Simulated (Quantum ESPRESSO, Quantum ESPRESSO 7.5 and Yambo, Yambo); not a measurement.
# Excitons of TePb (Fm-3m): kernels and approximations

Aim: the absorption spectrum of TePb (Fm-3m) with electron-hole interaction, and what each part of the kernel does.

Calculated with Quantum ESPRESSO 7.5 and Yambo 5.3.0; PBE and many-body steps on it, plane waves.

This is a report of a sequence of runs, with most program output left out.

### Step 1. Set-up

Symmetry: Fm-3m, No. 225, cubic system. Conventional cell: a = 6.462 Å, b = 6.462 Å, c = 6.462 Å, α = 90.00°, β = 90.00°, γ = 90.00°. Nearest to Te lie 6 Pb at 3.23 Å. Pb has 6 Te at 3.23 Å nearest. Farther neighbours and most contacts between anions are not listed.

The cell and positions come from the Crystallography Open Database and are kept as given unless a step says otherwise. Spin-orbit coupling is left out unless a step names it.

### Step 2. Empty states on the mesh, 4×4×4 mesh, 122 bands

This step: Quantum ESPRESSO 7.5; DFT, PBE, plane waves, norm-conserving pseudopotentials.

The sums over transitions need many empty states on a uniform mesh; this step solves for them.

Input file pw.in:

```
&control
  calculation = 'nscf'
  prefix = 'x'
  outdir = 'o'
  pseudo_dir = 'pseudo'
/
&system
  ibrav = 0
  nat = 2
  ntyp = 2
  ecutwfc = 88.0
  nbnd = 122
  force_symmorphic = .true.
/
&electrons
  conv_thr = 1e-9
  electron_maxstep = 80
  diago_full_acc = .true.
  diago_thr_init = 5e-6
/
ATOMIC_SPECIES
  Te 127.6 Te.upf
  Pb 207.2 Pb.upf
CELL_PARAMETERS angstrom
  -0.0000000000 3.2310000000 3.2310000000
  3.2310000000 0.0000000000 3.2310000000
  3.2310000000 3.2310000000 0.0000000000
ATOMIC_POSITIONS crystal
  Te 0.5000000000 0.5000000000 0.5000000000
  Pb 0.0000000000 0.0000000000 0.0000000000
K_POINTS automatic
  4 4 4 0 0 0
```

Started as:

```
> OMP_NUM_THREADS=1 mpirun -n 8 pw.x -nk 4 -in pw.in > pw.out
```

Run time: 12 s. Hardware: 8 MPI ranks of Arm Neoverse V1, shared host; peak memory 0.66 GiB; 96 s of CPU time.

This step gave:

| Property | Result |
| --- | --- |
| gap | 0.7378 eV |
| k of the valence top | 0, 0, -0.5 |
| k of the conduction bottom | 0, 0, -0.5 |
| least direct gap | 0.7378 eV |
| k points computed | 8 |
| lowest point of the top converged band, above the valence top | 63.8425 eV |

On this mesh the gap is 0.738 eV.

The density comes from a self-consistent run that is not shown.

### Step 3. Conversion and set-up

This step: Yambo 5.3.0; conversion and set-up on PBE, plane waves, norm-conserving pseudopotentials.

The states are converted to the many-body program's format and the q mesh is built.

Started as:

```
> (cd o/x.save; p2y > p2y.log; mv SAVE ../..); yambo > setup.log
```

### Step 4. Screening and self-energy, 4×4×4 mesh, 122 bands, screening to 149.7 eV

G0W0 replaces the xc potential by the self-energy, built once from these orbitals. Only a window of levels is corrected, while the sums run over the empty bands that the input names.

This step: G0W0 on PBE, plane waves, norm-conserving pseudopotentials.

Input file gw1.in:

```
HF_and_locXC
gw0
dyson
ppa
em1d
rim_cut
RandQpts= 1000000
RandGvec= 1 RL
EXXRLvcs= 88 Ry
VXCRLvcs= 352 Ry
Chimod= "HARTREE"
% BndsRnXp
 1 | 122 |
%
NGsBlkXp= 11 Ry
% LongDrXp
 1 | 1 | 1 |
%
% GbndRnge
 1 | 122 |
%
DysSolver= "n"
ExtendOut
PPAPntXp= 27.21138 eV
% QPkrange
 3 | 3 | 22 | 25 |
 1 | 1 | 22 | 25 |
%
```

Started as:

```
> OMP_NUM_THREADS=1 mpirun -n 8 yambo -F gw1.in -J gw1 -C gw1 > gw1.log
```

Numbers from this step:

```yaml
g0w0_gap_on_the_points_computed: 0.8678 eV
starting_gap_on_the_mesh: 0.7378 eV
k_of_the_valence_top: 0, 0, -0.5
k_of_the_conduction_bottom: 0, 0, -0.5
least_direct_g0w0_gap_on_the_computed_points: 0.8678 eV
```

The gap on the mesh goes from 0.74 eV to 0.87 eV, a correction of +0.13 eV.

The gap opens by 0.130 eV; the next steps shift the empty bands rigidly by 0.130 eV.

### Step 5. Empty states on the mesh, 4×4×4 mesh, 38 bands

This step: Quantum ESPRESSO 7.5; DFT, PBE, plane waves, norm-conserving pseudopotentials.

Edit pw.in of step 2 so:

```diff
@@ -11,3 +11,3 @@
   ecutwfc = 88.0
-  nbnd = 122
+  nbnd = 38
   force_symmorphic = .true.
```

Started as:

```
> OMP_NUM_THREADS=1 mpirun -n 8 pw.x -nk 4 -in pw.in > pw.out
```

The job ended after 2.7 s (8 MPI ranks; peak memory 0.47 GiB).

Numbers from this step:

```
gap                                                           : 0.7378 eV
k of the valence top                                          : 0, 0, -0.5
k of the conduction bottom                                    : 0, 0, -0.5
least direct gap                                              : 0.7378 eV
k points computed                                             : 8
lowest point of the top converged band, above the valence top : 15.70 eV
```

On this mesh the gap is 0.738 eV.

### Step 6. Conversion and set-up

This step: Yambo 5.3.0; conversion and set-up on PBE, plane waves, norm-conserving pseudopotentials.

Started as:

```
> (cd o/x.save; p2y > p2y.log; mv SAVE ../..); yambo > setup.log
```

### Step 7. Excitons

Light makes an electron and a hole together. The Bethe-Salpeter equation adds their screened attraction and their exchange, in a window of bands around the gap.

This step: Bethe-Salpeter equation on PBE with a scissors shift, plane waves, norm-conserving pseudopotentials.

Input file bse3.in:

```
optics
bss
bse
em1s
dipoles
rim_cut
RandQpts= 1000000
RandGvec= 1 RL
Chimod= "HARTREE"
BSKmod= "SEX"
BSEmod= "resonant"
BSSmod= "d"
BSENGexx= 20 Ry
BSENGBlk= 4 Ry
% BSEQptR
 1 | 1 |
%
% BSEBands
 21 | 29 |
%
% BEnRange
 0 | 3 | eV
%
% BDmRange
 0.1 | 0.1 | eV
%
BEnSteps= 61
% BLongDir
 1 | 0 | 0 |
%
% BndsRnXs
 14 | 38 |
%
NGsBlkXs= 4 Ry
% LongDrXs
 1 | 1 | 1 |
%
% KfnQP_E
 0.13 | 1.0 | 1.0 |
%
WRbsWF
FFTGvecs= 40 Ry
```

Started as:

```
> OMP_NUM_THREADS=1 mpirun -n 8 yambo -F bse3.in -J bse3 -C bse3 > bse3.log
```

Numbers from this step:

```
transitions in the window                                      : 1152
direct gap of the transition levels                            : 0.8678 eV
lowest state                                                   : 0.8325 eV
first strong exciton (over a fiftieth of the strongest listed) : 0.8343 eV
binding of the lowest state below the direct gap               : 0.03524 eV
Coulomb term of one mesh cell                                  : 0.06649 eV
```

The binding is 0.53 times the screened Coulomb term of one mesh cell (0.07 eV), so it is not shown settled.

The lowest state lies at 0.833 eV, 0.035 eV under the direct gap.

Lines within 3 meV are set at the lowest of them, and the highest group, which the list may cut short, is left out. Lines of the exciton spectrum (strongest = 100):

| position (eV) | lines merged | strength, relative |
| --- | --- | --- |
| 0.833 | 4 | 17 |
| 1.342 | 3 | 100 |
| 1.357 | 3 | 0.0 |
| 1.365 | 2 | 0.0 |
| 1.690 | 3 | 56 |
| 1.709 | 3 | 0.0 |
| 1.713 | 2 | 0.0 |
| 2.097 | 3 | 61 |

Field along x; broadening 0.1 eV; transition window only. Limits: finite bands, cutoff and mesh; mesh may overstate the screening; no spin-orbit coupling; exciton not shown settled in the k mesh. The ε₂ by photon energy; read off at these points:

| photon energy (eV) | BSE | no electron-hole interaction |
| --- | --- | --- |
| 0.00 | 1.31 | 1.08 |
| 0.15 | 1.66 | 1.34 |
| 0.30 | 2.22 | 1.74 |
| 0.45 | 3.22 | 2.43 |
| 0.55 | 4.51 | 3.24 |
| 0.70 | 9.93 | 6.29 |
| 0.85 | 22.9 | 17.1 |
| 1.00 | 15.0 | 11.7 |
| 1.15 | 27.0 | 15.9 |
| 1.30 | 94.7 | 47.2 |
| 1.35 | 111 | 74.3 |
| 1.45 | 59.9 | 83.4 |
| 1.55 | 42.8 | 41.5 |
| 1.70 | 71.1 | 49.3 |
| 1.85 | 31.9 | 36.9 |
| 2.00 | 45.8 | 28.2 |
| 2.10 | 78.8 | 50.7 |
| 2.15 | 69.4 | 67.6 |
| 2.30 | 44.2 | 62.9 |
| 2.45 | 30.8 | 42.6 |
| 2.55 | 21.2 | 44.9 |
| 2.70 | 14.1 | 20.0 |
| 2.85 | 20.7 | 27.3 |
| 3.00 | 13.0 | 23.9 |

The program warns that the window of bands cuts a degenerate level, which breaks the symmetry of states and spectrum.

### Step 8. Triplet (no exchange term)

bse4.in, as its differences from bse3.in of step 7:

```diff
@@ -12,3 +12,3 @@
 BSSmod= "d"
-BSENGexx= 20 Ry
+BSENGexx= 1 RL
 BSENGBlk= 4 Ry
```

Started as:

```
> OMP_NUM_THREADS=1 mpirun -n 8 yambo -F bse4.in -J bse4,bse3_W -C bse4 > bse4.log
```

The lowest triplet lies at 0.806 eV; without spin-orbit coupling triplets are dark, so no spectrum is read.

The program warns that the window of bands cuts a degenerate level, which breaks the symmetry of states and spectrum.

### Step 9. Empty states on the mesh, 6×6×6 mesh, 38 bands

This step: Quantum ESPRESSO 7.5; DFT, PBE, plane waves, norm-conserving pseudopotentials.

Edit pw.in of step 5 so:

```diff
@@ -31,2 +31,2 @@
 K_POINTS automatic
-  4 4 4 0 0 0
+  6 6 6 0 0 0
```

Started as:

```
> OMP_NUM_THREADS=1 mpirun -n 8 pw.x -nk 4 -in pw.in > pw.out
```

It took 4.8 s on 8 MPI ranks; peak memory 0.47 GiB; 38 s of CPU time.

Numbers from this step:

| Property | Result |
| --- | --- |
| gap | 0.7378 eV |
| k of the valence top | 0, 0, -0.5 |
| k of the conduction bottom | 0, 0, -0.5 |
| least direct gap | 0.7378 eV |
| k points computed | 16 |
| lowest point of the top converged band, above the valence top | 15.70 eV |

On this mesh the gap is 0.738 eV.

### Step 10. Conversion and set-up

This step: Yambo 5.3.0; conversion and set-up on PBE, plane waves, norm-conserving pseudopotentials.

Started as:

```
> (cd o/x.save; p2y > p2y.log; mv SAVE ../..); yambo > setup.log
```

### Step 11. k mesh (6×6×6)

This step: Bethe-Salpeter equation on PBE with a scissors shift, plane waves, norm-conserving pseudopotentials.

bse6.in, as its differences from bse4.in of step 8:

```diff
@@ -12,3 +12,3 @@
 BSSmod= "d"
-BSENGexx= 1 RL
+BSENGexx= 20 Ry
 BSENGBlk= 4 Ry
@@ -18,3 +18,3 @@
 % BSEBands
- 21 | 29 |
+ 21 | 28 |
 %
```

Started as:

```
> OMP_NUM_THREADS=1 mpirun -n 8 yambo -F bse6.in -J bse6 -C bse6 > bse6.log
```

Numbers from this step:

* transitions in the window: 3240
* direct gap of the transition levels: 0.8678 eV
* lowest state: 0.8224 eV
* first strong exciton (over a fiftieth of the strongest listed): 0.8230 eV
* binding of the lowest state below the direct gap: 0.04538 eV
* Coulomb term of one mesh cell: 0.06018 eV

The binding is 0.75 times the screened Coulomb term of one mesh cell (0.06 eV), so it is not shown settled.

The lowest state lies at 0.822 eV, 0.045 eV under the direct gap.

Field along x; broadening 0.1 eV; transition window only. Limits: finite bands, cutoff and mesh; mesh may overstate the screening; no spin-orbit coupling; exciton not shown settled in the k mesh. The ε₂ by photon energy; read off at these points:

| photon energy (eV) | BSE | no electron-hole interaction |
| --- | --- | --- |
| 0.00 | 0.822 | 0.669 |
| 0.10 | 0.935 | 0.752 |
| 0.20 | 1.08 | 0.854 |
| 0.30 | 1.26 | 0.984 |
| 0.40 | 1.52 | 1.16 |
| 0.50 | 1.91 | 1.41 |
| 0.60 | 2.60 | 1.81 |
| 0.70 | 4.16 | 2.62 |
| 0.85 | 7.81 | 5.99 |
| 0.95 | 6.05 | 5.15 |
| 1.05 | 6.81 | 4.75 |
| 1.15 | 10.5 | 6.30 |
| 1.25 | 21.4 | 11.0 |
| 1.35 | 40.5 | 24.5 |
| 1.45 | 27.2 | 28.1 |
| 1.55 | 24.5 | 17.1 |
| 1.65 | 41.3 | 19.0 |
| 1.75 | 60.5 | 30.9 |
| 1.85 | 76.8 | 36.7 |
| 1.95 | 110 | 54.2 |
| 2.05 | 74.9 | 91.8 |
| 2.15 | 56.5 | 78.0 |
| 2.30 | 42.0 | 70.0 |
| 2.40 | 29.9 | 54.8 |
| 2.50 | 23.4 | 34.4 |
| 2.60 | 21.9 | 33.1 |
| 2.70 | 15.9 | 30.1 |
| 2.80 | 12.0 | 22.2 |
| 2.90 | 8.71 | 14.8 |
| 3.00 | 9.45 | 12.9 |

The window of bands is narrower than in the first exciton run, so this row is not like for like with it.

The program warns that the window of bands cuts a degenerate level, which breaks the symmetry of states and spectrum.

### Step 12. Triplet (no exchange term)

bse7.in, as its differences from bse6.in of step 11:

```diff
@@ -12,3 +12,3 @@
 BSSmod= "d"
-BSENGexx= 20 Ry
+BSENGexx= 1 RL
 BSENGBlk= 4 Ry
```

Started as:

```
> OMP_NUM_THREADS=1 mpirun -n 8 yambo -F bse7.in -J bse7,bse6_W -C bse7 > bse7.log
```

The lowest triplet lies at 0.814 eV; without spin-orbit coupling triplets are dark, so no spectrum is read.

The program warns that the window of bands cuts a degenerate level, which breaks the symmetry of states and spectrum.

### Step 13. Empty states on the mesh, 8×8×8 mesh, 38 bands

This step: Quantum ESPRESSO 7.5; DFT, PBE, plane waves, norm-conserving pseudopotentials.

Edit pw.in of step 9 so:

```diff
@@ -31,2 +31,2 @@
 K_POINTS automatic
-  6 6 6 0 0 0
+  8 8 8 0 0 0
```

Started as:

```
> OMP_NUM_THREADS=1 mpirun -n 8 pw.x -nk 4 -in pw.in > pw.out
```

Elapsed: 7.9 s, on 8 MPI ranks; peak memory 0.47 GiB; 63 s of CPU time.

This step gave:

```yaml
gap: 0.7378 eV
k_of_the_valence_top: 0, 0, -0.5
k_of_the_conduction_bottom: 0, 0, -0.5
least_direct_gap: 0.7378 eV
k_points_computed: 29
lowest_point_of_the_top_converged_band_above_the_valence_top: 15.70 eV
```

On this mesh the gap is 0.738 eV.

### Step 14. Conversion and set-up

This step: Yambo 5.3.0; conversion and set-up on PBE, plane waves, norm-conserving pseudopotentials.

Started as:

```
> (cd o/x.save; p2y > p2y.log; mv SAVE ../..); yambo > setup.log
```

### Step 15. k mesh (8×8×8)

This step: Bethe-Salpeter equation on PBE with a scissors shift, plane waves, norm-conserving pseudopotentials.

bse9.in, as its differences from bse7.in of step 12:

```diff
@@ -12,3 +12,3 @@
 BSSmod= "d"
-BSENGexx= 1 RL
+BSENGexx= 20 Ry
 BSENGBlk= 4 Ry
@@ -18,3 +18,3 @@
 % BSEBands
- 21 | 28 |
+ 21 | 25 |
 %
```

Started as:

```
> OMP_NUM_THREADS=1 mpirun -n 8 yambo -F bse9.in -J bse9 -C bse9 > bse9.log
```

This step gave:

```yaml
transitions_in_the_window: 3072
direct_gap_of_the_transition_levels: 0.8678 eV
lowest_state: 0.8308 eV
first_strong_exciton_over_a_fiftieth_of_the_strongest_listed: 0.8311 eV
binding_of_the_lowest_state_below_the_direct_gap: 0.03697 eV
coulomb_term_of_one_mesh_cell: 0.04599 eV
```

The binding is 0.80 times the screened Coulomb term of one mesh cell (0.05 eV), so it is not shown settled.

The lowest state lies at 0.831 eV, 0.037 eV under the direct gap.

The window of bands is narrower than in the first exciton run, so this row is not like for like with it.

The program warns that the window of bands cuts a degenerate level, which breaks the symmetry of states and spectrum.

### Step 16. Triplet (no exchange term)

bse10.in, as its differences from bse9.in of step 15:

```diff
@@ -12,3 +12,3 @@
 BSSmod= "d"
-BSENGexx= 20 Ry
+BSENGexx= 1 RL
 BSENGBlk= 4 Ry
```

Started as:

```
> OMP_NUM_THREADS=1 mpirun -n 8 yambo -F bse10.in -J bse10,bse9_W -C bse10 > bse10.log
```

The lowest triplet lies at 0.827 eV; without spin-orbit coupling triplets are dark, so no spectrum is read.

The program warns that the window of bands cuts a degenerate level, which breaks the symmetry of states and spectrum.

### Step 17. Empty states on the mesh, 10×10×10 mesh, 38 bands

This step: Quantum ESPRESSO 7.5; DFT, PBE, plane waves, norm-conserving pseudopotentials.

Edit pw.in of step 13 so:

```diff
@@ -31,2 +31,2 @@
 K_POINTS automatic
-  8 8 8 0 0 0
+  10 10 10 0 0 0
```

Started as:

```
> OMP_NUM_THREADS=1 mpirun -n 8 pw.x -nk 4 -in pw.in > pw.out
```

Run time: 12 s. Hardware: 8 MPI ranks; peak memory 0.47 GiB.

This step gave:

| Item | Value |
| --- | --- |
| gap | 0.7378 eV |
| k of the valence top | 0, 0, -0.5 |
| k of the conduction bottom | 0, 0, -0.5 |
| least direct gap | 0.7378 eV |
| k points computed | 47 |
| lowest point of the top converged band, above the valence top | 15.70 eV |

On this mesh the gap is 0.738 eV.

### Step 18. Conversion and set-up

This step: Yambo 5.3.0; conversion and set-up on PBE, plane waves, norm-conserving pseudopotentials.

Started as:

```
> (cd o/x.save; p2y > p2y.log; mv SAVE ../..); yambo > setup.log
```

### Step 19. k mesh (10×10×10)

This step: Bethe-Salpeter equation on PBE with a scissors shift, plane waves, norm-conserving pseudopotentials.

bse12.in, as its differences from bse10.in of step 16:

```diff
@@ -12,3 +12,3 @@
 BSSmod= "d"
-BSENGexx= 1 RL
+BSENGexx= 20 Ry
 BSENGBlk= 4 Ry
@@ -18,3 +18,3 @@
 % BSEBands
- 21 | 25 |
+ 22 | 25 |
 %
```

Started as:

```
> OMP_NUM_THREADS=1 mpirun -n 8 yambo -F bse12.in -J bse12 -C bse12 > bse12.log
```

Numbers from this step:

* transitions in the window: 4000
* direct gap of the transition levels: 0.8678 eV
* lowest state: 0.8367 eV
* first strong exciton (over a fiftieth of the strongest listed): 0.8368 eV
* binding of the lowest state below the direct gap: 0.03110 eV
* Coulomb term of one mesh cell: 0.03761 eV

The binding is 0.83 times the screened Coulomb term of one mesh cell (0.04 eV), so it is not shown settled.

The lowest state lies at 0.837 eV, 0.031 eV under the direct gap.

The window of bands is narrower than in the first exciton run, so this row is not like for like with it.

The program warns that the window of bands cuts a degenerate level, which breaks the symmetry of states and spectrum.

[end of part 1 of 2]

[Paths, hosts, dates, memory and timing lines, banners, echoed tables and standing remarks are left out of the program output.]

[Logs are printed without paths, hosts, clocks, repeated set-up lines and the standing remarks that a program may print on its own settings, such as how far it seeks lower states.]

[Runs of the session that timed out or met a known fault of the program may be left out.]

[Hosts, paths, dates, database ids (printed as entryN), source tags and the programs' standing remarks are cut or masked in the printed files.]
